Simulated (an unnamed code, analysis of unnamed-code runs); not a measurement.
**AlH3 (R-3c): Al_i (6-fold void), q = +3**

How does the lattice of AlH3 (R-3c) respond to Al_i (6-fold void) at charge +3, and which states lie at the filling edge? The model is a cell of 64 host atoms with 1 Al put in.

Main program and level: unnamed code; plane-wave PAW DFT, r2SCAN; relaxation and single points of a defect supercell at fixed charge in a uniform background.

## (1) The starting structure

The cell holds 65 atoms: 17 Al and 48 H. Cell: a = 9.364 Å, b = 9.364 Å, c = 9.364 Å, α = 56.5°, β = 56.5°, γ = 56.5°. It derives from AlH3 (space group R-3c). Nearest the centre at fractional (0.091, 0.091, 0.091): Al65 at 0.00 Å, H16 at 1.81 Å, H19 at 1.81 Å, H36 at 1.81 Å, H15 at 1.84 Å, H37 at 1.84 Å, H22 at 1.84 Å, Al2 at 2.13 Å. The cell carries charge +3.

Screening for the image-charge correction: ε∞ = (4.62, 4.62, 4.82), ε0 = (11.29, 11.29, 13.67), computed on the host (DFPT, PBEsol, on the r2SCAN cell), and a cell off the functional's own equilibrium shifts the ionic part.

The cell's shortest repeat is 8.9 Å.

## (2) Relaxation, r2SCAN

Random displacements of about 0.05 Å break the site symmetry at the start, so that the relaxation can reach a distorted minimum if there is one. Forces are taken at the zone centre alone. The cell holds 3 electrons fewer than the neutral one, with a uniform background that keeps it neutral on the whole.

Contents of qp3.relax_smeared/input.yaml:

```yaml
crystal:
  lattice:
    - [4.43282735, 2.5592941, 7.84086127]
    - [-4.43282735, 2.5592941, 7.84086127]
    - [0.0, -5.11858809, 7.8408613]
  atoms:
    - { symbol: Al, position: [0.25, 0.25, 0.25] }
    - { symbol: Al, position: [0.0, 0.0, 0.0] }
    - { symbol: H, position: [0.18866411, 0.375, 0.06133589] }
    - { symbol: H, position: [0.375, 0.06133589, 0.18866411] }
    - { symbol: H, position: [0.43866411, 0.31133589, 0.125] }
    - { symbol: H, position: [0.125, 0.43866411, 0.31133589] }
    - { symbol: H, position: [0.31133589, 0.125, 0.43866411] }
    - { symbol: H, position: [0.06133589, 0.18866411, 0.375] }
    - { symbol: Al, position: [0.25, 0.25, 0.75] }
    - { symbol: Al, position: [0.0, 0.0, 0.5] }
    - { symbol: H, position: [0.18866411, 0.375, 0.56133589] }
    - { symbol: H, position: [0.375, 0.06133589, 0.68866411] }
    - { symbol: H, position: [0.43866411, 0.31133589, 0.625] }
    - { symbol: H, position: [0.125, 0.43866411, 0.81133589] }
    - { symbol: H, position: [0.31133589, 0.125, 0.93866411] }
    - { symbol: H, position: [0.06133589, 0.18866411, 0.875] }
    - { symbol: Al, position: [0.25, 0.75, 0.25] }
    - { symbol: Al, position: [0.0, 0.5, 0.0] }
    - { symbol: H, position: [0.18866411, 0.875, 0.06133589] }
    - { symbol: H, position: [0.375, 0.56133589, 0.18866411] }
    - { symbol: H, position: [0.43866411, 0.81133589, 0.125] }
    - { symbol: H, position: [0.125, 0.93866411, 0.31133589] }
    - { symbol: H, position: [0.31133589, 0.625, 0.43866411] }
    - { symbol: H, position: [0.06133589, 0.68866411, 0.375] }
    - { symbol: Al, position: [0.25, 0.75, 0.75] }
    - { symbol: Al, position: [0.0, 0.5, 0.5] }
    - { symbol: H, position: [0.18866411, 0.875, 0.56133589] }
    - { symbol: H, position: [0.375, 0.56133589, 0.68866411] }
    - { symbol: H, position: [0.43866411, 0.81133589, 0.625] }
    - { symbol: H, position: [0.125, 0.93866411, 0.81133589] }
    - { symbol: H, position: [0.31133589, 0.625, 0.93866411] }
    - { symbol: H, position: [0.06133589, 0.68866411, 0.875] }
    - { symbol: Al, position: [0.75, 0.25, 0.25] }
    - { symbol: Al, position: [0.5, 0.0, 0.0] }
    - { symbol: H, position: [0.68866411, 0.375, 0.06133589] }
    - { symbol: H, position: [0.875, 0.06133589, 0.18866411] }
    - { symbol: H, position: [0.93866411, 0.31133589, 0.125] }
    - { symbol: H, position: [0.625, 0.43866411, 0.31133589] }
    - { symbol: H, position: [0.81133589, 0.125, 0.43866411] }
    - { symbol: H, position: [0.56133589, 0.18866411, 0.375] }
    - { symbol: Al, position: [0.75, 0.25, 0.75] }
    - { symbol: Al, position: [0.5, 0.0, 0.5] }
    - { symbol: H, position: [0.68866411, 0.375, 0.56133589] }
    - { symbol: H, position: [0.875, 0.06133589, 0.68866411] }
    - { symbol: H, position: [0.93866411, 0.31133589, 0.625] }
    - { symbol: H, position: [0.625, 0.43866411, 0.81133589] }
    - { symbol: H, position: [0.81133589, 0.125, 0.93866411] }
    - { symbol: H, position: [0.56133589, 0.18866411, 0.875] }
    - { symbol: Al, position: [0.75, 0.75, 0.25] }
    - { symbol: Al, position: [0.5, 0.5, 0.0] }
    - { symbol: H, position: [0.68866411, 0.875, 0.06133589] }
    - { symbol: H, position: [0.875, 0.56133589, 0.18866411] }
    - { symbol: H, position: [0.93866411, 0.81133589, 0.125] }
    - { symbol: H, position: [0.625, 0.93866411, 0.31133589] }
    - { symbol: H, position: [0.81133589, 0.625, 0.43866411] }
    - { symbol: H, position: [0.56133589, 0.68866411, 0.375] }
    - { symbol: Al, position: [0.75, 0.75, 0.75] }
    - { symbol: Al, position: [0.5, 0.5, 0.5] }
    - { symbol: H, position: [0.68866411, 0.875, 0.56133589] }
    - { symbol: H, position: [0.875, 0.56133589, 0.68866411] }
    - { symbol: H, position: [0.93866411, 0.81133589, 0.625] }
    - { symbol: H, position: [0.625, 0.93866411, 0.81133589] }
    - { symbol: H, position: [0.81133589, 0.625, 0.93866411] }
    - { symbol: H, position: [0.56133589, 0.68866411, 0.875] }
    - { symbol: Al, position: [0.090567, 0.090567, 0.090567] }
  host:
    repeats: [2, 2, 2]
    atoms:
      - { symbol: Al, position: [0.5, 0.5, 0.5] }
      - { symbol: Al, position: [0.0, 0.0, 0.0] }
      # ... 6 more atoms of the perfect host
total_charge: 3
basis:
  ecutwfc: 500
  xc_grid: 2
hamiltonian:
  xc: r2scan
kpoints:
  mp_grid: { grid: [1, 1, 1] }
scf:
  occupations: { method: fermi_dirac, width: 0.01 }
  max_iter: 100
output:
  forces: true
  charged_corrections:
    epsilon: [4.62, 4.62, 4.82]
    static_epsilon: [11.29, 11.29, 13.67]
    defect_position: [0.090567, 0.090567, 0.090567]
relax:
  f_tol: 0.01
  max_steps: 80
  random_displacement: { amplitude: 0.05, seed: 9577 }
checkpoint:
  write: "../qp3.relax_smeared.run"
  compress: false
  write_wavefunctions: true
  write_every: 100000
```

Started as:

```console
dft run input.yaml --threads 4 --pin off --max-ram 7536MiB --backend cpu --events-out ev --progress --plain --runs-dir out
```

Numbers of over 12 decimals in the logs are rounded to 6 here.

Output:

```text
[... repeated set-up lines and file paths are left out, and long positions are rounded to six places ...]
Engine: dft, aarch64-unknown-linux-gnu
Pseudopotentials: kind: paw
Pseudopotential: Al, paw, valence charge 3, recommended cutoff 500 eV (meta_gga), Al.paw
Pseudopotential: H, paw, valence charge 1, recommended cutoff 500 eV (meta_gga), H.paw
Functional definition: r2SCAN
  parameter k0 = 0.174
  parameter k1 = 0.065
  parameter a1 = 4.9479
  exchange = r2scan_x(k0 = k0, k1 = k1, a1 = a1)
  correlation = r2scan_c
Crystal: 65 atoms, lattice volume = 533.723 Å³
Basis set: ecut = 500 eV, 13541 PW (Γ), exchange–correlation on 144×144×144 points (8 copies of the dense FFT grid, shifted against one another)
Bands: 113, of which v1, the nominal top of the filled ones, is band 48 counted from 1 (47 counted from 0)
Symmetry: 1 space group operations
k-points: 1
Non-local potential: Al, projectors of the file, l = 0: 2, l = 1: 2, l = 2: 1
Non-local potential: H, projectors of the file, l = 0: 2, l = 1: 1
PAW form: soft (Blöchl's): semilocal exchange-correlation on the pseudo side does not see the compensation charge
PAW frozen core: Al, regenerated for the run's functional (the file was generated under x = pbe(κ = 0.804, μ = 0.219515), c = pbe(β = 0.066725))
PAW one-centre angular grid: Al, 302 points (default); XC on 160 Gauss nodes
PAW one-centre angular grid: H, 302 points (default); XC on 160 Gauss nodes
Initial density: superposition of atomic densities (neutral atoms scaled as one to the charged cell's electrons: chi_scale 0, normalization atom), corrected by the library's trained network
Initial wavefunctions: pseudopotential atomic-orbital guess
Functional: x = r2scan, c = r2scan; τ floored in thin density (d = 2e-4 eV/Å³)
SCF iter   1: F=—  HF=-9960.205730 eV  |F-HF|=—  |Δ(HF+E_count)|=         —  Δρ=1.26e-2  dr2=2.07e0  dr2_τ=2.63e-1  ethr=1.77e-3  ⟨swp⟩=6.0  Hψ=570  notcnv=0  defer=44
preconditioner: auto → Resta (q_TF=auto, 2.050 Å⁻¹)  ε∞=2.7  [insulator: Δε(μ)=2.448 eV  Ē_g=12.199 eV  σ=0.010 eV  W_gap=1.00  n_scr=70 (ndim 8)  ℏωp=15.7 eV  f_vac=0.000  D(μ)=0.00/eV (n_scr^D=0)  ε∞_Penn≈2.7]
SCF iter   2: F=—  HF=-9960.180832 eV  |F-HF|=—  |Δ(HF+E_count)|=   2.49e-2  Δρ=7.36e-3  dr2=4.08e-1  dr2_τ=3.12e-3  ethr=1.77e-3  ⟨swp⟩=3.0  Hψ=185  notcnv=0  defer=58
SCF iter   3: F=—  HF=-9960.132990 eV  |F-HF|=—  |Δ(HF+E_count)|=   4.78e-2  Δρ=1.57e-3  dr2=9.81e-3  dr2_τ=2.72e-4  ethr=4.25e-4  ⟨swp⟩=2.0  Hψ=98  notcnv=0  defer=58
SCF iter   4: F=—  HF=-9960.136153 eV  |F-HF|=—  |Δ(HF+E_count)|=   3.16e-3  Δρ=3.87e-4  dr2=7.47e-4  dr2_τ=1.64e-5  ethr=1.02e-5  ⟨swp⟩=2.0  Hψ=184  notcnv=0  defer=58
SCF iter   5: F=—  HF=-9960.136624 eV  |F-HF|=—  |Δ(HF+E_count)|=   4.71e-4  Δρ=4.36e-5  dr2=1.07e-5  dr2_τ=2.78e-7  ethr=7.78e-7  ⟨swp⟩=2.0  Hψ=110  notcnv=0  defer=58
SCF iter   6: F=-9960.136630 eV  HF=-9960.136629 eV  |F-HF|=5.22e-7  |Δ(HF+E_count)|=   5.29e-6  Δρ=1.14e-5  dr2=6.01e-7  dr2_τ=1.64e-8  ethr=2.60e-9  ⟨swp⟩=4.0  Hψ=261  notcnv=0
SCF 1 converged in 6 iterations: F = -9960.136630 eV  dr2 = 6.01e-7
  greatest PAW one-centre occupation: 0.417 electrons in one spin orbital (limit 2), on the Al atom at site 64 (counted from 0), in its partial waves of l = 0
relax step   1: F+E_penalty+E_count = -9960.13662993 eV  Δ(F+E_penalty+E_count) = +0.000e0 eV  max|allowed force component| = 9.248e0 eV/Å  Δτ_max = 0.0000 Å  (6 SCF iters, dr2 threshold 2.50e-6 eV, accepted)
[... the SCF cycles and remarks between the steps are left out from here to the last step ...]
relax step   2: F+E_penalty+E_count = -9964.73557157 eV  Δ(F+E_penalty+E_count) = -4.599e0 eV  max|allowed force component| = 2.653e0 eV/Å  Δτ_max = 0.1970 Å  (5 SCF iters, dr2 threshold 1.00e-4 eV, accepted)
relax step   3: F+E_penalty+E_count = -9965.37243966 eV  Δ(F+E_penalty+E_count) = -6.369e-1 eV  max|allowed force component| = 3.341e-1 eV/Å  Δτ_max = 0.2000 Å  (6 SCF iters, dr2 threshold 1.00e-4 eV, accepted)
relax step   4: F+E_penalty+E_count = -9965.55552395 eV  Δ(F+E_penalty+E_count) = -1.831e-1 eV  max|allowed force component| = 8.107e-2 eV/Å  Δτ_max = 0.1146 Å  (5 SCF iters, dr2 threshold 6.98e-6 eV, accepted)
relax step   5: F+E_penalty+E_count = -9965.56314734 eV  Δ(F+E_penalty+E_count) = -7.623e-3 eV  max|allowed force component| = 1.255e-2 eV/Å  Δτ_max = 0.0238 Å  (5 SCF iters, dr2 threshold 4.11e-7 eV, accepted)
SCF iter   1: F=—  HF=-9965.563360 eV  |F-HF|=—  |Δ(HF+E_count)|=         —  Δρ=3.35e-4  dr2=4.31e-4  dr2_τ=2.04e-5  ethr=5.24e-6  ⟨swp⟩=4.0  Hψ=239  notcnv=0  defer=58
SCF iter   2: F=—  HF=-9965.563310 eV  |F-HF|=—  |Δ(HF+E_count)|=   5.00e-5  Δρ=1.80e-4  dr2=1.16e-4  dr2_τ=1.34e-6  ethr=4.49e-7  ⟨swp⟩=1.0  Hψ=130  notcnv=0  defer=58
SCF iter   3: F=—  HF=-9965.563300 eV  |F-HF|=—  |Δ(HF+E_count)|=   9.44e-6  Δρ=9.95e-6  dr2=5.60e-7  dr2_τ=1.18e-8  ethr=1.21e-7  ⟨swp⟩=2.0  Hψ=103  notcnv=0  defer=58
SCF iter   4: F=—  HF=-9965.563397 eV  |F-HF|=—  |Δ(HF+E_count)|=   9.63e-5  Δρ=2.76e-6  dr2=3.15e-8  dr2_τ=9.58e-10  ethr=1.04e-10  ⟨swp⟩=4.0  Hψ=260  notcnv=0
SCF iter   5: F=-9965.563397 eV  HF=-9965.563397 eV  |F-HF|=1.10e-9  |Δ(HF+E_count)|=   4.71e-8  Δρ=4.89e-7  dr2=8.31e-10  dr2_τ=3.00e-11  ethr=3.28e-11  ⟨swp⟩=1.0  Hψ=220  notcnv=0
SCF 6 converged in 5 iterations: F = -9965.563397 eV  dr2 = 8.31e-10
relax step   6: F+E_penalty+E_count = -9965.56339683 eV  Δ(F+E_penalty+E_count) = -2.495e-4 eV  max|allowed force component| = 4.336e-3 eV/Å  Δτ_max = 0.0038 Å  (5 SCF iters, accepted)
NSCF: frozen V_eff on 1 k-points
the band table was solved once a step of the walk had ended and its energy, with any forces and stress, was formed, with the checks that follow a solve (727 applications of the Hamiltonian). They found nothing against the state; [...]
iter 1 solved again at ethr=1.00e-12 eV; its pass at ethr=3.10e-3 eV (dr2=8.36e-10 eV) is discarded
SCF iter   1: F=—  HF=-9965.563397 eV  |F-HF|=—  |Δ(HF+E_count)|=         —  Δρ=4.89e-7  dr2=8.33e-10  dr2_τ=3.00e-11  ethr=1.00e-12  ⟨swp⟩=2.0  Hψ=362  notcnv=0
SCF iter   2: F=-9965.563397 eV  HF=-9965.563397 eV  |F-HF|=4.51e-10  |Δ(HF+E_count)|=  7.93e-10  Δρ=2.87e-7  dr2=2.90e-10  dr2_τ=9.62e-12  ethr=1.00e-12  ⟨swp⟩=2.0  Hψ=165  notcnv=0
SCF 7 converged in 2 iterations: F = -9965.563397 eV  dr2 = 2.90e-10
NSCF: frozen V_eff on 1 k-points
the band table was solved once a step of the walk had ended and its energy, with any forces and stress, was formed, with the checks that follow a solve (458 applications of the Hamiltonian). They found nothing against the state; [...]
SCF converged after 2 iterations
Free energy (F): -9965.563397 eV
Harris-Foulkes:  -9965.563397 eV  (|F-HF|=4.51e-10)
Internal energy: -9965.563397 eV  (E = F + TS)
E sigma→0 (E₀):  -9965.563397 eV
Fermi energy:    2.674108 eV
--- Per-component energies (eV) ---
  E_band       = -202.108894
  E_kinetic    = 1073.883021
  E_local      = -712.532049  (includes V_loc(G=0)·N_el)
  E_nonlocal   = 218.943663
  E_hartree    = 191.645684
  E_xc         = -1053.298879
  E_vxc        = -1122.027769  (∫ρ·V_xc dr)
  E_paw        = -8066.012570  (= ΣΔE_a)
  E_vpaw       = -89.237239  (= ΣTr[D̂ρ^β])
  E_aug_tail   = -0.023220  (compensation charges beyond the density's cutoff)
  E_vtau       = 45.593331  (kinetic-family band-sum trace: ∫τ·v_τ [+ j·A + Jᵃ·Aᵃ] dr)
  E_ewald      = -1617.147210
  E_core_change = -1.021837  (= ΣΔE_core)
  E_smearing   = -0.000000  (= −TS)
  E_closure    = 0.000000  (closes the sum)
  E_deformation_potential = 32.158080  (in the stress; not in F)
  Σ components = -9965.563397   (vs F -9965.563397, Δ=0.00e0)
--- Forces (eV/Å), atoms counted from 1 ---
  atom   1  Al     0.00001476    -0.00076681     0.00042771
  atom   2  Al    -0.00040730     0.00057360     0.00166942
  [... 6 atoms left out ...]
  atom   9  Al    -0.00005997     0.00162300    -0.00015906
  [... 5 atoms left out ...]
  atom  15  H      0.00040496     0.00088522     0.00126718
  atom  16  H     -0.00189129     0.00150927     0.00028566
  [... 2 atoms left out ...]
  atom  19  H      0.00300717     0.00155803     0.00013434
  [... 2 atoms left out ...]
  atom  22  H     -0.00016063    -0.00092195     0.00117737
  [... 10 atoms left out ...]
  atom  33  Al    -0.00112769    -0.00058998     0.00001056
  [... 2 atoms left out ...]
  atom  36  H     -0.00114233    -0.00368907    -0.00025193
  atom  37  H     -0.00037800    -0.00062352     0.00085492
  [... 27 atoms left out ...]
  atom  65  Al    -0.00032567     0.00040491    -0.00433748
  max |Σ_I F_I| component: 1.99e-4 eV/Å
--- Charged-cell corrections in eV (Makov–Payne, q = +3.000 e, ε = [11.290, 11.290, 13.670]) ---
  F (periodic)     = -9965.563397  (uncorrected; the corrections below are reported, never added to it)
  E_corr1          = +1.917337  (monopole, q²α_M/2ε̄L, of the cell on which ε is isotropic)
  F Makov-Payne    = -9963.646059  (F + E_corr1; no measured alignment; for a localised charge, not one spread in a band: unchecked)
  no potential alignment in this run, which stands beside a crystal: run the host's input off dft write-host-input, and read the two finished runs by dft place-levels (neither reads a slab, a wire or a sheet, whose cell leaves a vacuum)
--- Band table (eV) ---
  k-point 0: bands = ["-8.0990", "-6.4947", "-5.6868", "-5.5031", [... 105 left out ...] "13.4072", "13.4078", "13.4693", "13.6624"]
--- Relaxed structure (6 steps of the walk, 6 accepted, 0 SCFs on fresh bases) ---
  F+E_penalty+E_count = -9965.56339683 eV   max|allowed force component| = 4.336e-3 eV/Å
  atoms:
    - { symbol: Al, position: [0.251327, 0.250885, 0.250367] }
    - { symbol: Al, position: [-0.014171, -0.014679, -0.015105] }
    [... 6 atoms left out ...]
    - { symbol: Al, position: [0.261110, 0.269047, 0.716772] }
    [... 5 atoms left out ...]
    - { symbol: H, position: [0.295790, 0.129026, 0.949810] }
    - { symbol: H, position: [0.058172, 0.185434, 0.888388] }
    [... 2 atoms left out ...]
    - { symbol: H, position: [0.185841, 0.888883, 0.057244] }
    [... 2 atoms left out ...]
    - { symbol: H, position: [0.129500, 0.950292, 0.294842] }
    [... 10 atoms left out ...]
    - { symbol: Al, position: [0.717679, 0.260692, 0.268568] }
    [... 2 atoms left out ...]
    - { symbol: H, position: [0.889365, 0.057730, 0.184908] }
    - { symbol: H, position: [0.950781, 0.295358, 0.128525] }
    [... 27 atoms left out ...]
    - { symbol: Al, position: [0.095158, 0.094700, 0.094218] }
```

It took 32 s on 4 threads of Arm Neoverse V1, shared host; peak memory 0.78 GiB; 1.9 min of CPU time.

Relaxation path:

```csv
step,energy less that of the first step (eV),largest force component (eV/Å)
1,0.0000,9.2478
2,-4.5989,2.6532
3,-5.2358,0.3341
4,-5.4189,0.0811
5,-5.4265,0.0125
6,-5.4268,0.0043
```

The atoms that moved most (Å, from the sites as typed, ahead of the random displacement, the mean shift of all atoms taken out):

```csv
atom,dx,dy,dz,length
Al2,0.000,0.000,-0.349,0.349
Al17,0.230,-0.090,-0.028,0.248
Al33,-0.193,-0.154,-0.028,0.248
Al9,-0.037,0.244,-0.028,0.248
H20,0.137,-0.097,-0.053,0.176
H40,-0.152,-0.070,-0.053,0.176
H11,0.015,0.167,-0.053,0.176
Al10,-0.076,-0.104,0.107,0.167
```

The largest force component ends at 0.0043 eV/Å, within the tolerance of 0.01 eV/Å. The energy fell by 5.43 eV, counted from the randomly displaced start.

Neighbours of Al65 at the end:

```csv
atom,distance (Å)
H22,1.687
H15,1.687
H37,1.687
H36,1.778
H19,1.778
H16,1.778
Al2,2.572
Al9,2.818
Al17,2.818
Al33,2.819
```

(Continued in part 2 of 2.)

[Logs are printed without paths, hosts, clocks, repeated set-up lines and the standing remarks that a program may print on its own settings, such as how far it seeks lower states.]

[Hosts, paths, dates, database ids (printed as entryN), source tags and the programs' standing remarks are cut or masked in the printed files.]

[A defect's name tells the site on which it was built; relaxed atoms can leave that site.]

[For some hosts the program warned that the k-mesh of the response run may be too coarse for force constants and the static dielectric constant; such warnings are not shown here.]
